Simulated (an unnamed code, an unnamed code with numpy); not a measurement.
# How the level of theory moves the band edges of GaAs, part 2 of 2

Wanted: gap, extrema and masses of GaAs under several levels of theory at one cell. The cell was relaxed beforehand at this level; its volume lies 0.7 % over that of the starting entry.

unnamed code; DFT r2SCAN, scalar-relativistic, plane waves, PAW; PAW set soft_1 (the session's first sound run).

So far, gap on the ground-state mesh (eV): step 2 (tighter thresholds, r2SCAN) 0.970; step 3 (effective masses, r2SCAN) 0.970; step 4 (self-consistent run, r2SCAN with spin–orbit coupling, r2SCAN spin-orbit) 0.865; step 5 (curvature at the band edges, r2SCAN with spin–orbit coupling, r2SCAN spin-orbit) 0.865.

**6. Ground state, PBEsol**

The same cell under PBEsol, with the cutoff that its files recommend.

This step: DFT PBEsol, scalar-relativistic, plane waves, PAW; PAW set soft_1 (unnamed code).

File input.yaml:

```yaml
crystal:
  lattice:
    - [0.0, 2.8326377943, 2.8326377943]
    - [2.8326377943, 0.0, 2.8326377943]
    - [2.8326377943, 2.8326377943, 0.0]
  atoms:
    - { symbol: Ga, position: [0.0, 0.0, 0.0] }
    - { symbol: As, position: [0.25, 0.25, 0.25] }
kpoints:
  mp_grid: { grid: [8, 8, 8] }
hamiltonian:
  xc: pbesol
  pseudopotentials: { kind: paw, paw: { folder: soft_1 }, xc_functional: pbe }
scf:
  occupations: { method: gaussian, width: 0.01 }
output:
  forces: true
  stress: true
  eigenvalues: true
  populations: true
```

On the command line:

```sh
$ dft run input.yaml --threads 4 --pin off --max-ram 9216MiB --backend cpu --events-out ev --progress --plain --runs-dir out
```

Numbers of over 12 decimals in the logs are rounded to 6 here.

Log:

```text
[...]
Crystal: 2 atoms, lattice volume = 45.457 Å³
Basis set: ecut = 420 eV, 893 PW (Γ), exchange–correlation on 54×54×54 points (8 copies of the dense FFT grid, shifted against one another)
Bands: 18, of which v1, the nominal top of the filled ones, is band 14 counted from 1 (13 counted from 0)
Symmetry: 24 space group operations
[...]
k-points: 29 of 512 (time reversal used)
[...]
k-point 1: bands = [... 10 lower, -4.8142, 5.7203, 7.4762, 7.4762, 9.2215, 11.7569, 11.7569, 11.8380]
  k-point 2: bands = [... 10 lower, -4.3072, 3.5593, 7.0361, 7.0361, 9.0786, 12.2705, 12.2705, 13.5567]
  k-point 28: bands = [... 10 lower, -2.4542, 1.0920, 4.1730, 4.3646, 12.2775, 12.3384, 13.0385, 13.6628]
--- Löwdin populations: 2 sites ---
  site symbol       q [e]
     0     Ga     12.9400
     1     As     15.0257
  spilling = 0.001223 (of n_electrons = 28.000000)
[key lines of the parts left out:]
SCF converged after 8 iterations
Free energy (F): -8556.865519 eV
Fermi energy:    7.911257 eV
P = ⅓ Tr σ = -0.2302 GPa (-2.302 kbar)
```

Wall time 2.5 s (4 threads of AMD EPYC (Zen 3), shared host); peak memory 0.38 GiB.

Numbers from this step:

| Quantity | Value |
| --- | --- |
| free energy | -8556.8655 eV |
| pressure | -0.2302 GPa |
| energy per atom | -4278.4328 eV |
| gap on the ground-state mesh | 0.3989 eV |
| direct gap on the ground-state mesh | 0.3989 eV |

At this level the gap is 0.40 eV on the k-mesh of the self-consistent run, which can miss the band edges.

**7. Curvature at the band edges, PBEsol**

input.yaml, the sections that differ from step 6:

```yaml
scf:
  occupations: { method: gaussian, width: 0.01 }
  n_extra_bands: 8
output:
  eigenvalues: true
  eigenstates:
    kpoints:
      - [0.0, 0.0, 0.0]
      - [0.0, 0.003606626, 0.003606626]
      - [0.003606626, 0.0, 0.003606626]
      - [0.003606626, 0.003606626, 0.0]
      - [0.00255027, 0.00255027, 0.00510054]
      - [-0.00255027, 0.00255027, 0.0]
      - [0.00255027, 0.00510054, 0.00255027]
      - [-0.00255027, 0.0, 0.00255027]
      [... 204 more points cut here ...]
checkpoint:
  read: start.run
  write: ck
  compress: false
  write_wavefunctions: false
  write_every: 100000
# crystal, kpoints, hamiltonian: as in step 6
```

Log:

```text
Warning: checkpoint.read: basis.xc_grid differs: saved 2, current 1 (points along each axis for each point of the dense box; where the key is left out runs that use forces, runs that use the stress, dielectric runs by a finite field, finite-displacement phonons, runs of phonons.displacement_patterns under a GGA or a meta-GGA, phonons by method: dfpt, dielectric runs by the response, runs on support functions, runs on [...]
[...]
--- Band table (eV; the first three rows and the last of 29) ---
  k-point 0: bands = [... 10 lower, -4.9959, 7.7117, 7.7117, 7.7117, 8.1106, 11.4104, 11.4104, 11.4104, ... 4 higher]
  k-point 1: bands = [... 10 lower, -4.8142, 5.7204, 7.4762, 7.4762, 9.2216, 11.7569, 11.7569, 11.8380, ... 4 higher]
  k-point 2: bands = [... 10 lower, -4.3072, 3.5593, 7.0361, 7.0361, 9.0786, 12.2705, 12.2705, 13.5568, ... 4 higher]
  k-point 28: bands = [... 10 lower, -2.4542, 1.0920, 4.1730, 4.3646, 12.2775, 12.3384, 13.0385, 13.6628, ... 4 higher]
[key lines of the parts left out:]
SCF converged after 3 iterations
Free energy (F): -8556.865514 eV
Fermi energy:    7.911270 eV
```

Run time: 8.4 s. Hardware: 4 threads; peak memory 0.4 GiB; 30 s of CPU time.

Numbers from this step:

* gap: 0.3989 eV
* least direct gap at the extrema: 0.3989 eV

Principal masses from central differences at 0.008 and 0.03 1/Å; none where several bands meet, where no mass tensor could be fitted or where the gap at the point is too small for a parabola. Band extrema:

```
      band     point  k1      k2      k3  valleys in the zone  degeneracy  E - E_VBM (eV)  direct gap there (eV)  m1 (m_e)  m2 (m_e)  m3 (m_e)  DOS mass of one valley (m_e)  conductivity mass (m_e)  non-parabolicity (1/eV)
conduction         Γ   0       0       0                    1           1          0.3989                 0.3989    0.0239    0.0239    0.0239                        0.0239                   0.0239                      2.4
conduction         L   0       0    -0.5                    4           1          0.9128                  2.049    0.0988    0.0988      1.72                         0.256                    0.144                     0.47
conduction  Γ-X 0.86   0  0.4298  0.4298                    6           1           1.326                  3.916     0.215     0.215      1.12                         0.372                    0.294                        -
   valence         Γ   0       0       0                    1           3               0                 0.3989         -         -         -                             -                        -                        -
```

The gap goes from 0.97 eV at the first level to 0.40 eV.

**8. The levels side by side**

This step: a comparison of the levels above (unnamed code with numpy post-processing).

Conductivity masses. Electrons: from the curvature at the edge. Holes: thermal values at 300 K, over all valleys and branches. CPU times add up the ground-state, band and mass runs of each level on shared hosts; where the first level's ground state is a relaxation, they do not compare like with like.

```
                           level  gap (eV)  VBM  CBM  electron conductivity mass (mₑ)  hole conductivity mass (mₑ)  CPU (s)
                     r2SCAN, PAW     0.970    Γ    Γ                           0.0512                        0.391      133
r2SCAN, spin-orbit coupling, PAW     0.865    Γ    Γ                           0.0501                        0.418      588
                     PBEsol, PAW     0.399    Γ    Γ                           0.0239                        0.392       84
```

**9. Summary of results**

```json
{
 "r2SCAN, PAW": "gap 0.97 eV, Γ to Γ, electron conductivity mass 0.0512 mₑ",
 "r2SCAN, spin-orbit coupling, PAW": "gap 0.87 eV, Γ to Γ, electron conductivity mass 0.0501 mₑ",
 "PBEsol, PAW": "gap 0.40 eV, Γ to Γ, electron conductivity mass 0.0239 mₑ"
}
```

In words: The electron mass follows the gap, from 0.024 to 0.051 mₑ, so it needs a level that gets the gap right. Spin–orbit coupling changes the gap by -0.10 eV. The widest gap comes from a level without spin–orbit coupling, which acts on the edges that have heavy-atom p or d character. Every level here is semilocal, and such functionals tend to give gaps that are too small, so their spread is no measure of the error. All levels share one cell, so the differences come from the level of theory, with the cutoffs and files that go with it.

Calculation against experiment:

```
                  quantity  measured           r2SCAN  r2SCAN spin-orbit           PBEsol
    lattice constant a (Å)     5.653   5.665 (+0.2 %)                  -                -
band gap (direct gap) (eV)     1.412  0.97 (-0.44 eV)    0.87 (-0.55 eV)  0.40 (-1.01 eV)
```

Cost of the run behind each value, in core time: r2SCAN 46 s, r2SCAN spin-orbit 3.7 min, PBEsol 34 s.

Measured values from pmc:9457441 (2022) and arxiv:0805.2212 (2008).

**Verdict.** The lattice constant a is off by +0.2 %: good agreement. For the band gap, of the levels listed nearest comes r2SCAN (-0.44 eV, a clear miss) and farthest PBEsol (-1.01 eV, a clear miss). Local and semilocal functionals usually give gaps below the measured ones. Zero-point and thermal motion shift the measured gap. The grades are ours: good and fair within 0.7 and 1.5 % for the lattice constant a. Zero-point motion and thermal expansion are not in the computed lattice constants.

[Launcher and loader lines and one remark on files are left out of these logs.]

[Logs are printed without paths, hosts, clocks, repeated set-up lines and the standing remarks that a program may print on its own settings, such as how far it seeks lower states.]

[Hosts, paths, dates, database ids (printed as entryN), source tags and the programs' standing remarks are cut or masked in the printed files.]
